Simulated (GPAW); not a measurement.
# Cost against accuracy in the optics of CaP2 (model structure)

Settings are changed, step by step, from a base run on CaP2 (model structure). The structure is a model built here, which may or may not match a known phase. It was built so: All N replaced by P and Sr replaced by Ca in the I4/mmm structure of SrN2. The cell given below was relaxed beforehand with the unnamed code.

Main program and level: GPAW 26.7.0; DFT, PBE, plane-wave PAW (GPAW data sets), scalar-relativistic, RPA, optical limit.

## (1) Starting point

It takes space group I4/mmm (No. 139, tetragonal). The conventional cell has a = 4.069 Å, b = 4.069 Å, c = 7.957 Å, α = 90.00°, β = 90.00°, γ = 90.00°. Nearest to Ca lie 10 P at 2.94 to 3.06 Å. Nearest to P lie 1 P at 2.08 Å and 5 Ca at 2.94 to 3.06 Å. All N replaced by P and Sr replaced by Ca in the I4/mmm structure of SrN2. Farther neighbours are not listed.

As a file:

```xyz
3
Lattice="-2.0344 2.0344 3.9786 2.0344 -2.0344 3.9786 2.0344 2.0344 -3.9786" Properties=species:S:1:pos:R:3 pbc="T T T"
Ca    2.0344    2.0344    3.9786
P     0.0000    0.0000    5.0188
P     0.0000    0.0000    2.9383
```

## (2) Bands for the response

At the fixed density, many empty bands are solved on the mesh of the response, since the spectrum sums over them.

This step: DFT, PBE, plane-wave PAW (GPAW data sets), scalar-relativistic, bands at fixed density (GPAW 26.7.0).

The input, nscf.py:

```python
from ase.dft.bandgap import bandgap
from gpaw import GPAW, FermiDirac

calc = GPAW('gs.gpw').fixed_density(kpts={'size': (14, 14, 14), 'gamma': True}, nbands=32, convergence={'bands': 26},
                                    occupations=FermiDirac(0.05), txt='nscf.txt')
print('gap (eV)', bandgap(calc, output=None)[0])
print('direct gap (eV)', bandgap(calc, direct=True, output=None)[0])
calc.write('full.gpw', mode='all')
```

Started as:

```
> OMP_NUM_THREADS=1 python nscf.py
```

Numbers of over 12 decimals in the logs are rounded to 6 here.

The program printed:

```text
Diagonalizing LCAO Hamiltonian
Converting LCAO to pw mode
convergence criteria:
- Maximum integral of absolute [eigenst]ate change: 4e-08 eV^2 / valence electron
maximum number of iterations: 150

SCF iterations
|iter     |      energy | eigst |  dens |
|iter:   1||             | +2.78 |       |
|iter:   2||             | +1.24 |       |
|iter:   3||             | -0.66 |       |
|iter:   4||             | -2.20 |       |
|iter:   5||             | -3.78 |       |
|iter:   6||             | -5.05 |       |
|iter:   7||             | -6.55 |       |
|iter:   8||             | -7.45c|       |
SCF steps: 8
  __  _  _
 | _ |_)|_||  |
 |__||  | ||/\| - 26.7.0

Versions:
  Python: 3.12.14
  ASE:    3.29.0
  Numpy:  2.5.5
  Scipy:  1.18.1
  Libxc:  7.0.0

Input parameters:
  mode=PW(ecut=400.0),
  convergence={'bands': 26},
  gpts=array([24, 24, 24]),
  kpts=MonkhorstPack(size=(14, 14, 14), gamma=True),
  maxiter=150,
  nbands=32,
  occupations=Occupations(name='fermi-dirac', width=0.05, fixmagmom=False),
  parallel={},
  xc=XC(name='PBE')

--- standard output ---
gap (eV) 0.0
direct gap (eV) 0.0
```

It took 2.3 min on 1 thread of Arm Neoverse V2, shared host; peak memory 0.36 GiB.

## (3) Dielectric function, RPA

Local fields let the induced charge screen the field inside the cell, which as a rule lowers ε, most along directions where the density is uneven.

This step: DFT, PBE, plane-wave PAW (GPAW data sets), scalar-relativistic, RPA, optical limit (GPAW 26.7.0).

The input, df.py:

```python
from gpaw.response.df import DielectricFunction

df = DielectricFunction('full.gpw', frequencies={'type': 'nonlinear', 'domega0': 0.03, 'omega2': 8},
                        ecut=30,
                        eta=0.1,
                        nbands=26,
                        rate=0.03,
                        txt='df.txt')
for direction in ['x', 'z']:
    df.get_dielectric_function(xc='RPA', direction=direction, filename=f'df_{direction}.csv')
```

Started as:

```
> OMP_NUM_THREADS=1 python df.py
```

The program printed:

```text
Using integrator: PointIntegrator
NonLinearFrequencyDescriptor(from 0.000 to 56.140 eV, 480 points)
Nonperiodic BCs:  [False False False]
Using integrator: PointIntegrator
NonLinearFrequencyDescriptor(from 0.000 to 56.140 eV, 480 points)
Nonperiodic BCs:  [False False False]
Using integrator: PointIntegrator

Calculating chi0 body with:
    Ground state adapter containing:
    Number of spins: 1
    Number of kpoints: 2744
    Number of irreducible kpoints: 244
    Number of completely occupied states: 9
    Number of partially occupied states: 11

[...]
Integral kind: spectral function wings

Calculating drude chi0 with:
    Number of frequency points:480
    Plasma frequency decay rate: 0.03 eV

    Ground state adapter containing:
    Number of spins: 1
    Number of kpoints: 2744
    Number of irreducible kpoints: 244
    Number of completely occupied states: 9
    Number of partially occupied states: 11

Symmetries of q_c:
    Direct symmetries (Uq -> q): 16
    Indirect symmetries (TUq -> q): 0
In total 16 allowed symmetries.

244 groups of equivalent kpoints. 91.107872% reduction.

Integral kind: intraband
Plasma frequency:
[[3.9 -0.j 0.  +0.j 0.  -0.j]
 [0.  +0.j 3.9 -0.j 0.  -0.j]
 [0.  -0.j 0.  -0.j 6.93+0.j]]
```

Run time: 33 s. Hardware: 1 thread; peak memory 0.24 GiB.

The Im ε has structure finer than the step of the table below, so its rows give means over 0.5 eV, whole bins alone (the curve runs from 0.305 to 16.1 eV). Peaks (eV: height): E ∥ x 3.59: 6.73, 6.49: 5.31; E ∥ z 2.66: 8.53, 3.64: 9.81, 5.87: 7.67.

Sum at mesh points, not converged in k. Table of Im ε by photon energy; means over each step:

```tsv
photon energy (eV)	E ∥ x	E ∥ z
1.0	9.98	5.09
1.5	4.83	2.47
2.0	2.24	4.71
2.5	3.09	7.35
3.0	3.95	6.29
3.5	6.30	8.47
4.0	5.32	5.97
4.5	4.50	4.38
5.0	3.84	4.08
5.5	3.78	6.71
6.0	4.26	7.25
6.5	5.18	5.26
7.0	4.78	4.13
7.5	4.20	3.55
8.0	3.14	3.23
8.5	3.20	2.47
9.0	2.99	2.10
9.5	2.28	2.03
10.0	1.97	2.04
10.5	1.70	1.61
11.0	1.71	1.38
11.5	1.58	1.20
12.0	1.37	1.11
12.5	1.29	0.973
13.0	1.27	0.835
13.5	1.09	0.596
14.0	1.14	0.558
14.5	1.27	0.537
15.0	1.28	0.498
15.5	0.952	0.459
```

## (4) ALDA kernel

ALDA on top of RPA lets exchange and correlation respond too.

This step: DFT, PBE, plane-wave PAW (GPAW data sets), scalar-relativistic, linear-response TDDFT with the ALDA kernel, optical limit (GPAW 26.7.0).

df.py, as its differences from that of step 3:

```diff
@@ -8,3 +8,3 @@
                         txt='df.txt')
-for direction in ['x', 'z']:
-    df.get_dielectric_function(xc='RPA', direction=direction, filename=f'df_{direction}.csv')
+for direction in ['x']:
+    df.get_dielectric_function(xc='ALDA', direction=direction, filename=f'df_{direction}.csv')
```

Started as:

```
> OMP_NUM_THREADS=1 python df.py
```

The program printed:

```text
Using integrator: PointIntegrator
NonLinearFrequencyDescriptor(from 0.000 to 56.140 eV, 480 points)
Nonperiodic BCs:  [False False False]
Using integrator: PointIntegrator
NonLinearFrequencyDescriptor(from 0.000 to 56.140 eV, 480 points)
Nonperiodic BCs:  [False False False]
Using integrator: PointIntegrator

Calculating chi0 body with:
    Ground state adapter containing:
    Number of spins: 1
    Number of kpoints: 2744
    Number of irreducible kpoints: 244
    Number of completely occupied states: 9
    Number of partially occupied states: 11

[...]
Integral kind: spectral function wings

Calculating drude chi0 with:
    Number of frequency points:480
    Plasma frequency decay rate: 0.03 eV

    Ground state adapter containing:
    Number of spins: 1
    Number of kpoints: 2744
    Number of irreducible kpoints: 244
    Number of completely occupied states: 9
    Number of partially occupied states: 11

Symmetries of q_c:
    Direct symmetries (Uq -> q): 16
    Indirect symmetries (TUq -> q): 0
In total 16 allowed symmetries.

244 groups of equivalent kpoints. 91.107872% reduction.

Integral kind: intraband
Plasma frequency:
[[3.9 -0.j 0.  +0.j 0.  -0.j]
 [0.  +0.j 3.9 -0.j 0.  -0.j]
 [0.  -0.j 0.  -0.j 6.93+0.j]]
```

The job ended after 34 s (1 thread; peak memory 0.37 GiB).

The runs together. Im ε against photon energy; read off at these points:

```tsv
photon energy (eV)	base run	ALDA kernel
0.50	17.1	17.2
1.00	10.1	10.2
1.50	4.83	4.91
2.00	2.03	2.06
2.50	3.47	3.47
3.00	3.70	3.82
3.50	6.38	6.71
3.59	6.72	7.07
4.00	5.39	5.62
4.50	4.65	4.82
5.00	4.01	4.17
5.50	3.82	3.98
6.00	4.07	4.27
6.50	5.30	5.58
7.00	4.71	4.93
7.50	4.37	4.54
8.00	3.13	3.28
8.50	3.25	3.48
9.00	3.02	3.17
9.50	2.31	2.45
10.00	1.97	2.15
10.50	1.63	1.82
11.00	1.71	1.98
11.50	1.61	1.79
12.00	1.34	1.50
12.50	1.29	1.45
13.00	1.29	1.45
13.50	1.05	1.26
14.00	1.11	1.25
14.50	1.26	1.23
15.00	1.35	1.05
15.50	0.947	0.704
16.00	0.780	0.646
```

The most distinct maxima of the Im ε (base run) lie at 3.59 and 6.49 eV, the highest at 3.59 eV. 

## (5) Fewer bands

Against step 3, at the same geometry, the band count changes.

How many empty bands does the window need?

This step: DFT, PBE, plane-wave PAW (GPAW data sets), scalar-relativistic, RPA, optical limit (GPAW 26.7.0).

The input, df.py:

```python
from gpaw.response.df import DielectricFunction

df = DielectricFunction('full.gpw', frequencies={'type': 'nonlinear', 'domega0': 0.03, 'omega2': 8},
                        ecut=30,
                        eta=0.1,
                        nbands=15,
                        rate=0.03,
                        txt='df.txt')
for direction in ['x']:
    df.get_dielectric_function(xc='RPA', direction=direction, filename=f'df_{direction}.csv')
```

Started as:

```
> OMP_NUM_THREADS=1 python df.py
```

The program printed:

```text
Using integrator: PointIntegrator
NonLinearFrequencyDescriptor(from 0.000 to 46.201 eV, 455 points)
Nonperiodic BCs:  [False False False]
Using integrator: PointIntegrator
NonLinearFrequencyDescriptor(from 0.000 to 46.201 eV, 455 points)
Nonperiodic BCs:  [False False False]
Using integrator: PointIntegrator

Calculating chi0 body with:
    Ground state adapter containing:
    Number of spins: 1
    Number of kpoints: 2744
    Number of irreducible kpoints: 244
    Number of completely occupied states: 9
    Number of partially occupied states: 11

[...]
Integral kind: spectral function wings

Calculating drude chi0 with:
    Number of frequency points:455
    Plasma frequency decay rate: 0.03 eV

    Ground state adapter containing:
    Number of spins: 1
    Number of kpoints: 2744
    Number of irreducible kpoints: 244
    Number of completely occupied states: 9
    Number of partially occupied states: 11

Symmetries of q_c:
    Direct symmetries (Uq -> q): 16
    Indirect symmetries (TUq -> q): 0
In total 16 allowed symmetries.

244 groups of equivalent kpoints. 91.107872% reduction.

Integral kind: intraband
Plasma frequency:
[[3.9 -0.j 0.  +0.j 0.  -0.j]
 [0.  +0.j 3.9 -0.j 0.  -0.j]
 [0.  -0.j 0.  -0.j 6.93+0.j]]
```

Run time: 18 s. Hardware: 1 thread; peak memory 0.23 GiB.

The runs together. The Im ε by photon energy; read off at these points:

```tsv
photon energy (eV)	base run	fewer bands
0.50	17.1	17.1
1.00	10.1	10.1
1.50	4.83	4.87
2.00	2.03	2.03
2.50	3.47	3.43
3.00	3.70	3.64
3.50	6.38	6.31
3.59	6.72	6.70
3.64	6.72	6.73
4.00	5.39	5.53
4.50	4.65	4.70
5.00	4.01	3.94
5.50	3.82	-
6.00	4.07	-
6.50	5.30	-
7.00	4.71	-
7.50	4.37	-
8.00	3.13	-
8.50	3.25	-
9.00	3.02	-
9.50	2.31	-
10.00	1.97	-
10.50	1.63	-
11.00	1.71	-
11.50	1.61	-
12.00	1.34	-
12.50	1.29	-
13.00	1.29	-
13.50	1.05	-
14.00	1.11	-
14.50	1.26	-
15.00	1.35	-
15.50	0.947	-
16.00	0.780	-
```

The most distinct maxima of the Im ε (base run) lie at 3.59 and 6.49 eV, the highest at 3.59 eV. 

## (6) Another setting tried

In this try the input is made faulty on purpose, to show what that does.

df.py, as its differences from that of step 5:

```diff
@@ -3,5 +3,5 @@
 df = DielectricFunction('full.gpw', frequencies={'type': 'nonlinear', 'domega0': 0.03, 'omega2': 8},
-                        ecut=30,
+                        ecut=1,
                         eta=0.1,
-                        nbands=15,
+                        nbands=26,
                         rate=0.03,
```

Started as:

```
> OMP_NUM_THREADS=1 python df.py
```

The program printed:

```text
Using integrator: PointIntegrator
NonLinearFrequencyDescriptor(from 0.000 to 56.140 eV, 480 points)
Nonperiodic BCs:  [False False False]
Using integrator: PointIntegrator
NonLinearFrequencyDescriptor(from 0.000 to 56.140 eV, 480 points)
Nonperiodic BCs:  [False False False]
Using integrator: PointIntegrator

Calculating chi0 body with:
    Ground state adapter containing:
    Number of spins: 1
    Number of kpoints: 2744
    Number of irreducible kpoints: 244
    Number of completely occupied states: 9
    Number of partially occupied states: 11

    Linear response parametrization:
    q_c: [0.0, 0.0, 0.0]
    Number of frequency points: 480
    Planewave cutoff: 1.0
    Number of bands: 26
    Number of planewaves: 1
    Broadening (eta): 0.1

Integrating chi0 body.

Symmetries of q_c:
    Direct symmetries (Uq -> q): 16
    Indirect symmetries (TUq -> q): 0
In total 16 allowed symmetries.

244 groups of equivalent kpoints. 91.107872% reduction.

Integral kind: spectral function

Calculating chi0 optical extensions with:
    Ground state adapter containing:
    Number of spins: 1
    Number of kpoints: 2744
    Number of irreducible kpoints: 244
    Number of completely occupied states: 9
    Number of partially occupied states: 11

    Linear response parametrization:
    Number of frequency points: 480
    Planewave cutoff: 1.0
    Number of bands: 26
    Number of planewaves: 1
    Broadening (eta): 0.1
Integrating chi0 head and wings.

Symmetries of q_c:
    Direct symmetries (Uq -> q): 16
    Indirect symmetries (TUq -> q): 0
In total 16 allowed symmetries.

244 groups of equivalent kpoints. 91.107872% reduction.

Integral kind: spectral function wings

Calculating drude chi0 with:
    Number of frequency points:480
    Plasma frequency decay rate: 0.03 eV

    Ground state adapter containing:
    Number of spins: 1
    Number of kpoints: 2744
    Number of irreducible kpoints: 244
    Number of completely occupied states: 9
    Number of partially occupied states: 11

Symmetries of q_c:
    Direct symmetries (Uq -> q): 16
    Indirect symmetries (TUq -> q): 0
In total 16 allowed symmetries.

244 groups of equivalent kpoints. 91.107872% reduction.

Integral kind: intraband
Plasma frequency:
[[3.9 -0.j 0.  +0.j 0.  -0.j]
 [0.  +0.j 3.9 -0.j 0.  -0.j]
 [0.  -0.j 0.  -0.j 6.93+0.j]]
```

Wall time 33 s (1 thread); peak memory 0.23 GiB.

The run finished. A setting was moved off its sound value on purpose, so it serves as a test and not as the result.

The fault put into the input: a local-field cutoff so low that hardly any G vector is left.

The cure is to go back to the base run's input.

The runs together. Table of Im ε by photon energy; read off at these points:

```tsv
photon energy (eV)	sound run	this run
0.50	17.1	17.5
1.00	10.1	10.8
1.50	4.83	5.31
2.00	2.03	2.25
2.50	3.47	3.65
3.00	3.70	4.53
3.50	6.38	8.54
3.59	6.72	8.94
4.00	5.39	6.85
4.50	4.65	5.86
5.00	4.01	5.20
5.50	3.82	5.14
6.00	4.07	5.67
6.50	5.30	7.05
7.00	4.71	6.10
7.50	4.37	5.40
8.00	3.13	4.26
8.50	3.25	4.30
9.00	3.02	2.81
9.50	2.31	2.23
10.00	1.97	2.12
10.50	1.63	1.84
11.00	1.71	1.89
11.50	1.61	1.50
12.00	1.34	1.29
12.50	1.29	1.16
13.00	1.29	0.901
13.50	1.05	0.710
14.00	1.11	0.548
14.50	1.26	0.374
15.00	1.35	0.254
15.50	0.947	0.199
16.00	0.780	0.208
```

## (7) Carrier damping, 0.4 eV

The Drude term's damping is changed.

The input, df.py:

```python
from gpaw.response.df import DielectricFunction

df = DielectricFunction('full.gpw', frequencies={'type': 'nonlinear', 'domega0': 0.03, 'omega2': 8},
                        ecut=30,
                        eta=0.1,
                        nbands=26,
                        rate=0.4,
                        txt='df.txt')
for direction in ['x']:
    df.get_dielectric_function(xc='RPA', direction=direction, filename=f'df_{direction}.csv')
```

Started as:

```
> OMP_NUM_THREADS=1 python df.py
```

The program printed:

```text
Using integrator: PointIntegrator
NonLinearFrequencyDescriptor(from 0.000 to 56.140 eV, 480 points)
Nonperiodic BCs:  [False False False]
Using integrator: PointIntegrator
NonLinearFrequencyDescriptor(from 0.000 to 56.140 eV, 480 points)
Nonperiodic BCs:  [False False False]
Using integrator: PointIntegrator

Calculating chi0 body with:
    Ground state adapter containing:
    Number of spins: 1
    Number of kpoints: 2744
    Number of irreducible kpoints: 244
    Number of completely occupied states: 9
    Number of partially occupied states: 11

[...]
Integral kind: spectral function wings

Calculating drude chi0 with:
    Number of frequency points:480
    Plasma frequency decay rate: 0.4 eV

    Ground state adapter containing:
    Number of spins: 1
    Number of kpoints: 2744
    Number of irreducible kpoints: 244
    Number of completely occupied states: 9
    Number of partially occupied states: 11

Symmetries of q_c:
    Direct symmetries (Uq -> q): 16
    Indirect symmetries (TUq -> q): 0
In total 16 allowed symmetries.

244 groups of equivalent kpoints. 91.107872% reduction.

Integral kind: intraband
Plasma frequency:
[[3.9 -0.j 0.  +0.j 0.  -0.j]
 [0.  +0.j 3.9 -0.j 0.  -0.j]
 [0.  -0.j 0.  -0.j 6.93+0.j]]
```

The job ended after 34 s (1 thread; peak memory 0.24 GiB).

The runs together. The Im ε by photon energy; read off at these points:

```tsv
photon energy (eV)	base run	carrier damping, 0.4 eV
0.50	17.1	-
1.00	10.1	-
1.50	4.83	7.70
2.00	2.03	3.32
2.50	3.47	4.15
3.00	3.70	4.10
3.50	6.38	6.63
3.59	6.72	6.96
4.00	5.39	5.56
4.50	4.65	4.77
5.00	4.01	4.10
5.50	3.82	3.88
6.00	4.07	4.12
6.50	5.30	5.34
7.00	4.71	4.74
7.50	4.37	4.39
8.00	3.13	3.15
8.50	3.25	3.27
9.00	3.02	3.04
9.50	2.31	2.33
10.00	1.97	1.98
10.50	1.63	1.64
11.00	1.71	1.71
11.50	1.61	1.62
12.00	1.34	1.35
12.50	1.29	1.30
13.00	1.29	1.30
13.50	1.05	1.05
14.00	1.11	1.11
14.50	1.26	1.27
15.00	1.35	1.35
15.50	0.947	0.950
16.00	0.780	0.783
```

## (8) Results

The carriers' damping of 0.03 eV is typed, not computed; it shapes the response at the lowest energies. The curves end at 16 eV, about where the summed bands run out. GPAW's carrier term has the form −ωp²/(ω + i·rate)², which damps like twice the rate and fails at low energy, so the curves leave the lowest energies out. In the base run the sum runs over mesh points 0.16 Å⁻¹ apart with no interpolation, so peaks are partly noise of the mesh, and the Drude plasma energy, a sum over the Fermi surface, isn't converged.

[Machine, clock and banner lines and Python warnings are left out of the logs.]

[Logs are printed without paths, hosts, clocks, repeated set-up lines and the standing remarks that a program may print on its own settings, such as how far it seeks lower states.]

[Hosts, paths, dates, database ids (printed as entryN), source tags and the programs' standing remarks are cut or masked in the printed files.]
